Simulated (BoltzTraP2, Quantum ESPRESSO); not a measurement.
**NaCl: band edges, effective masses and transport**

Aim: where do the bands of NaCl have their extrema, how heavy are electrons and holes, and what Seebeck coefficient follows?

Main program and level: Quantum ESPRESSO 7.5; DFT PBE, scalar-relativistic, plane waves, PseudoDojo norm-conserving pseudopotentials.

The database entry behind the starting cell differs from later determinations by our own check (an axis about 0.4 % short against later determinations), so it need not match the best structure at ambient conditions.

**1. Set-up**

It takes space group Fm-3m (No. 225, cubic). Conventional cell: a = 5.620 Å, b = 5.620 Å, c = 5.620 Å, α = 90.00°, β = 90.00°, γ = 90.00°. Nearest to Na lie 6 Cl at 2.81 Å. Nearest to Cl lie 6 Na at 2.81 Å. Farther neighbours and most contacts between anions are not listed.

**2. A first look on a coarse mesh**

A coarse mesh with broad smearing shows cheaply whether there is a gap and how far the cell is from rest. The later settings follow from it.

probe.in reads:

```
 &control
    calculation='scf',
    prefix='x',
    outdir='./tmp',
    pseudo_dir='./pseudo',
    tprnfor=.true.,
    tstress=.true.,
    verbosity='high',
 /
 &system
    ibrav=0,
    nat=2,
    ntyp=2,
    ecutwfc=88.0,
    occupations='smearing',
    smearing='gaussian',
    degauss=0.01,
 /
 &electrons
    conv_thr=1.0d-07,
    mixing_beta=0.7,
    electron_maxstep=100,
 /
ATOMIC_SPECIES
 Na     22.9898  Na.upf
 Cl     35.4500  Cl.upf
CELL_PARAMETERS angstrom
     0.000000000    2.810000000    2.810000000
     2.810000000    0.000000000    2.810000000
     2.810000000    2.810000000    0.000000000
ATOMIC_POSITIONS crystal
 Na     0.000000000   0.000000000   0.000000000
 Cl     0.500000000   0.500000000   0.500000000
K_POINTS automatic
 6 6 6 0 0 0
```

Launch:

```console
OMP_NUM_THREADS=1 mpirun -n 8 pw.x -nk 8 -in probe.in > probe.out
```

What it wrote:

```text
Program PWSCF v.7.5

     This program is part of the open-source Quantum ESPRESSO suite
     for quantum simulation of materials; please cite
         "P. Giannozzi et al., J. Phys.:Condens. Matter 21 395502 (2009);
         "P. Giannozzi et al., J. Phys.:Condens. Matter 29 465901 (2017);
         "P. Giannozzi et al., J. Chem. Phys. 152 154105 (2020);
     in publications or presentations arising from this work. More details at

     Message from routine setup:
     using ibrav=0 with symmetry is DISCOURAGED, use correct ibrav instead

     G-vector sticks info
     --------------------
     sticks:   dense  smooth     PW     G-vecs:    dense   smooth      PW
     Sum        1369    1369    397                33487    33487    5209

     Using Slab Decomposition

     bravais-lattice index     =            0
     lattice parameter (alat)  =       7.5097  a.u.
     unit-cell volume          =     299.4646 (a.u.)^3
     number of atoms/cell      =            2
     number of atomic types    =            2
     number of electrons       =        16.00
     number of Kohn-Sham states=           12
     kinetic-energy cutoff     =      88.0000  Ry
     charge density cutoff     =     352.0000  Ry
     scf convergence threshold =      1.0E-07
     mixing beta               =       0.7000
     number of iterations used =            8  plain     mixing
     Exchange-correlation= PBE
                           (   1   4   3   4   0   0   0)

     celldm(1)=   7.509658  celldm(2)=   0.000000  celldm(3)=   0.000000
     celldm(4)=   0.000000  celldm(5)=   0.000000  celldm(6)=   0.000000

     crystal axes: (cart. coord. in units of alat)
               a(1) = (   0.000000   0.707107   0.707107 )
               a(2) = (   0.707107   0.000000   0.707107 )
               a(3) = (   0.707107   0.707107   0.000000 )

     reciprocal axes: (cart. coord. in units 2 pi/alat)
               b(1) = ( -0.707107  0.707107  0.707107 )
               b(2) = (  0.707107 -0.707107  0.707107 )
               b(3) = (  0.707107  0.707107 -0.707107 )

     PseudoPot. # 1 for Na read from file:
     ./pseudo/Na.upf
     Pseudo is Norm-conserving, Zval =  9.0
     Using radial grid of 1992 points,  4 beta functions with:
                l(1) =   0
                l(2) =   0
                l(3) =   1
                l(4) =   1

     PseudoPot. # 2 for Cl read from file:
     ./pseudo/Cl.upf
     Pseudo is Norm-conserving + core correction, Zval =  7.0
     Using radial grid of 1028 points,  6 beta functions with:
                l(1) =   0
                l(2) =   0
                l(3) =   1
                l(4) =   1
                l(5) =   2
                l(6) =   2

     atomic species   valence    mass     pseudopotential
     Na                9.00    22.98980     Na( 1.00)
     Cl                7.00    35.45000     Cl( 1.00)

     48 Sym. Ops., with inversion, found

                                    s                        frac. trans.

      isym =  1     identity

 cryst.   s( 1) = (     1          0          0      )
                  (     0          1          0      )
                  (     0          0          1      )

 cart.    s( 1) = (  1.0000000 -0.0000000  0.0000000 )
                  ( -0.0000000  1.0000000  0.0000000 )
                  ( -0.0000000  0.0000000  1.0000000 )

      isym =  2     180 deg rotation - cart. axis [0,0,1]

 cryst.   s( 2) = (     0          1         -1      )
                  (     1          0         -1      )
                  (     0          0         -1      )

 cart.    s( 2) = ( -1.0000000  0.0000000  0.0000000 )
                  (  0.0000000 -1.0000000  0.0000000 )
                  (  0.0000000 -0.0000000  1.0000000 )

      isym =  3     180 deg rotation - cart. axis [0,1,0]

 cryst.   s( 3) = (     0         -1          1      )
                  (     0         -1          0      )
                  (     1         -1          0      )

 cart.    s( 3) = ( -1.0000000 -0.0000000 -0.0000000 )
                  (  0.0000000  1.0000000 -0.0000000 )
                  (  0.0000000  0.0000000 -1.0000000 )

      isym =  4     180 deg rotation - cart. axis [1,0,0]

 cryst.   s( 4) = (    -1          0          0      )
                  (    -1          0          1      )
                  (    -1          1          0      )

 cart.    s( 4) = (  1.0000000  0.0000000 -0.0000000 )
                  ( -0.0000000 -1.0000000 -0.0000000 )
                  ( -0.0000000 -0.0000000 -1.0000000 )

      isym =  5     180 deg rotation - cart. axis [1,1,0]

 cryst.   s( 5) = (    -1          0          1      )
[...]
cart.    s( 5) = ( -0.0000000  1.0000000 -0.0000000 )
[...]
isym =  6     180 deg rotation - cart. axis [1,-1,0]

 cryst.   s( 6) = (     0         -1          0      )
[...]
cart.    s( 6) = (  0.0000000 -1.0000000 -0.0000000 )
[...]
isym =  7      90 deg rotation - cart. axis [0,0,-1]

 cryst.   s( 7) = (     0          1          0      )
[...]
cart.    s( 7) = (  0.0000000  1.0000000  0.0000000 )
[...]
isym =  8      90 deg rotation - cart. axis [0,0,1]

 cryst.   s( 8) = (     1          0         -1      )
[...]
cart.    s( 8) = ( -0.0000000 -1.0000000  0.0000000 )
[...]
isym =  9     180 deg rotation - cart. axis [1,0,1]

 cryst.   s( 9) = (    -1          1          0      )
[...]
cart.    s( 9) = (  0.0000000  0.0000000  1.0000000 )
[...]
isym = 10     180 deg rotation - cart. axis [-1,0,1]

 cryst.   s(10) = (     0          0         -1      )
[...]
cart.    s(10) = ( -0.0000000  0.0000000 -1.0000000 )
[...]
isym = 11      90 deg rotation - cart. axis [0,1,0]

 cryst.   s(11) = (     0          0          1      )
[...]
cart.    s(11) = ( -0.0000000 -0.0000000  1.0000000 )
[...]
isym = 12      90 deg rotation - cart. axis [0,-1,0]

 cryst.   s(12) = (     1         -1          0      )
[...]
cart.    s(12) = (  0.0000000 -0.0000000 -1.0000000 )
[...]
isym = 13     180 deg rotation - cart. axis [0,1,1]

 cryst.   s(13) = (     1          0          0      )
[...]
cart.    s(13) = ( -1.0000000  0.0000000 -0.0000000 )
[...]
isym = 14     180 deg rotation - cart. axis [0,1,-1]

[...]
8.4215  11.8587  12.0589  12.0589

     occupation numbers
     1.0000   1.0000   1.0000   1.0000   1.0000   1.0000   1.0000   1.0000
     0.0000   0.0000   0.0000   0.0000

          k = 0.2357 0.0000-0.0000 (  4164 PWs)   bands (ev):

   -47.7607 -19.6921 -19.6872 -19.6872 -11.4327   0.5140   0.9752   0.9752
     7.3795  10.9897  12.8378  12.8379

     occupation numbers
     1.0000   1.0000   1.0000   1.0000   1.0000   1.0000   1.0000   1.0000
     0.0000   0.0000   0.0000   0.0000

          k = 0.3536 0.1179-0.1179 (  4169 PWs)   bands (ev):

   -47.7603 -19.7026 -19.6888 -19.6886 -11.2980  -0.1495   0.7944   0.8332
     8.5043  10.5244  11.7670  13.0286

     occupation numbers
     1.0000   1.0000   1.0000   1.0000   1.0000   1.0000   1.0000   1.0000
     0.0000   0.0000   0.0000   0.0000

          k =-0.2357-0.4714 0.4714 (  4180 PWs)   bands (ev):

   -47.7600 -19.7112 -19.6908 -19.6889 -11.1829  -0.6112   0.5700   0.7845
     9.0402  11.0051  11.5395  12.6390

     occupation numbers
     1.0000   1.0000   1.0000   1.0000   1.0000   1.0000   1.0000   1.0000
     0.0000   0.0000   0.0000   0.0000

          k =-0.1179-0.3536 0.3536 (  4190 PWs)   bands (ev):

   -47.7601 -19.7093 -19.6919 -19.6873 -11.2088  -0.4990   0.5204   0.8727
     9.0513  11.1566  11.3612  12.5900

     occupation numbers
     1.0000   1.0000   1.0000   1.0000   1.0000   1.0000   1.0000   1.0000
     0.0000   0.0000   0.0000   0.0000

          k = 0.0000-0.2357 0.2357 (  4181 PWs)   bands (ev):

[...]
occupation numbers
[...]
k = 0.4714 0.0000-0.0000 (  4160 PWs)   bands (ev):

[...]
occupation numbers
[...]
k =-0.1179-0.5893 0.5893 (  4158 PWs)   bands (ev):

[...]
occupation numbers
[...]
k =-0.0000-0.4714 0.4714 (  4157 PWs)   bands (ev):

[...]
occupation numbers
[...]
k =-0.7071 0.0000 0.0000 (  4184 PWs)   bands (ev):

   -47.7598 -19.7060 -19.6935 -19.6935 -11.1457  -0.5438   0.5362   0.5362
     8.6898   9.1938  12.5372  16.0189

     occupation numbers
     1.0000   1.0000   1.0000   1.0000   1.0000   1.0000   1.0000   1.0000
     0.0000   0.0000   0.0000   0.0000

          k =-0.2357-0.4714 0.7071 (  4182 PWs)   bands (ev):

   -47.7600 -19.7053 -19.6943 -19.6898 -11.1969  -0.3371   0.3866   0.7122
     9.5533  10.3200  10.9637  13.4164

     occupation numbers
     1.0000   1.0000   1.0000   1.0000   1.0000   1.0000   1.0000   1.0000
     0.0000   0.0000   0.0000   0.0000

          k =-0.1179-0.3536 0.5893 (  4174 PWs)   bands (ev):

   -47.7599 -19.7058 -19.6966 -19.6915 -11.1452  -0.3492   0.1444   0.6022
    10.0668  10.3070  11.1326  12.9913

     occupation numbers
     1.0000   1.0000   1.0000   1.0000   1.0000   1.0000   1.0000   1.0000
     0.0000   0.0000   0.0000   0.0000

          k =-0.7071 0.2357 0.0000 (  4176 PWs)   bands (ev):

   -47.7598 -19.7029 -19.6966 -19.6952 -11.1327  -0.3149   0.2173   0.4163
     9.5428  10.0245  11.6791  13.2208

     occupation numbers
     1.0000   1.0000   1.0000   1.0000   1.0000   1.0000   1.0000   1.0000
     0.0000   0.0000   0.0000   0.0000

     the Fermi energy is     4.9106 ev

!    total energy              =    -124.49261593 Ry
     estimated scf accuracy    <       0.00000003 Ry
     smearing contrib. (-TS)   =      -0.00000000 Ry
     internal energy E=F+TS    =    -124.49261593 Ry

     The total energy is F=E-TS. E is the sum of the following terms:
     one-electron contribution =     -73.86475834 Ry
     hartree contribution      =      41.26446173 Ry
     xc contribution           =     -22.84143389 Ry
     ewald contribution        =     -69.05088543 Ry

     convergence has been achieved in   6 iterations

     Forces acting on atoms (cartesian axes, Ry/au):

     atom    1 type  1   force =    -0.00000000   -0.00000000    0.00000000
     atom    2 type  2   force =     0.00000000    0.00000000   -0.00000000
     The non-local contrib.  to forces
     atom    1 type  1   force =    -0.00000000    0.00000000   -0.00000000
     atom    2 type  2   force =    -0.00000000   -0.00000000   -0.00000000
     The ionic contribution  to forces
     atom    1 type  1   force =    -0.00000000   -0.00000000   -0.00000000
     atom    2 type  2   force =    -0.00000000    0.00000000   -0.00000000
     The local contribution  to forces
     atom    1 type  1   force =     0.00000000    0.00000000   -0.00000000
     atom    2 type  2   force =     0.00000000    0.00000000    0.00000000
     The core correction contribution to forces
     atom    1 type  1   force =     0.00000000    0.00000000    0.00000000
     atom    2 type  2   force =     0.00000000   -0.00000000    0.00000000
     The Hubbard contrib.    to forces
     atom    1 type  1   force =     0.00000000    0.00000000    0.00000000
     atom    2 type  2   force =     0.00000000    0.00000000    0.00000000
     The SCF correction term to forces
     atom    1 type  1   force =     0.00000000   -0.00000000    0.00000000
     atom    2 type  2   force =    -0.00000000    0.00000000    0.00000000

     Total force =     0.000000     Total SCF correction =     0.000000

     Computing stress (Cartesian axis) and pressure

          total   stress  (Ry/bohr**3)                   (kbar)     P=       10.81
   0.00007345  -0.00000000  -0.00000000           10.81       -0.00       -0.00
  -0.00000000   0.00007345  -0.00000000           -0.00       10.81       -0.00
  -0.00000000  -0.00000000   0.00007345           -0.00       -0.00       10.81

     kinetic stress (kbar)  21933.81      0.00      0.00
                                0.00  21933.81      0.00
                                0.00      0.00  21933.81

     local   stress (kbar)  -6477.36     -0.00      0.00
                               -0.00  -6477.36      0.00
                                0.00      0.00  -6477.36

     nonloc. stress (kbar)  -7601.78     -0.00     -0.00
                               -0.00  -7601.78      0.00
                               -0.00      0.00  -7601.78

     hartree stress (kbar)   6756.74      0.00      0.00
                                0.00   6756.74      0.00
                                0.00      0.00   6756.74

     exc-cor stress (kbar)  -1697.85      0.00     -0.00
                                0.00  -1697.85     -0.00
                               -0.00     -0.00  -1697.85

     corecor stress (kbar)  -1596.20     -0.00     -0.00
                               -0.00  -1596.20     -0.00
                               -0.00     -0.00  -1596.20

     ewald   stress (kbar) -11306.55      0.00      0.00
                                0.00 -11306.55      0.00
                                0.00      0.00 -11306.55

     hubbard stress (kbar)      0.00      0.00      0.00
                                0.00      0.00      0.00
                                0.00      0.00      0.00

     DFT-D   stress (kbar)      0.00      0.00      0.00
[...]
XDM     stress (kbar)      0.00      0.00      0.00
[...]
dft-nl  stress (kbar)      0.00      0.00      0.00
                                0.00      0.00      0.00
                                0.00      0.00      0.00

     TS-vdW  stress (kbar)      0.00      0.00      0.00
                                0.00      0.00      0.00
                                0.00      0.00      0.00

     MDB     stress (kbar)      0.00      0.00      0.00
                                0.00      0.00      0.00
                                0.00      0.00      0.00

     3D-RISM stress (kbar)      0.00      0.00      0.00
                                0.00      0.00      0.00
                                0.00      0.00      0.00

     Writing all to output data dir ./tmp/x.save/ :
     XML data file, charge density, pseudopotentials, collected wavefunctions

   JOB DONE.
```

Elapsed: 2.2 s, on 8 MPI ranks of Arm Neoverse V2, shared host; peak memory 0.08 GiB.

Numbers from this step:

| Item | Value |
| --- | --- |
| free energy | -1693.8083 eV |
| energy per atom | -846.9042 eV |
| volume per atom | 22.19 Å³ |
| pressure | 1.081 GPa |
| gap on the ground-state mesh | 5.149 eV |

The cell starts compressed (1.1 GPa), and the mesh shows a gap of 5.15 eV.

[end of part 1 of 4]

[Launcher and loader lines and one remark on files are left out of these logs.]

[Logs are printed without paths, hosts, clocks, repeated set-up lines and the standing remarks that a program may print on its own settings, such as how far it seeks lower states.]

[Hosts, paths, dates, database ids (printed as entryN), source tags and the programs' standing remarks are cut or masked in the printed files.]
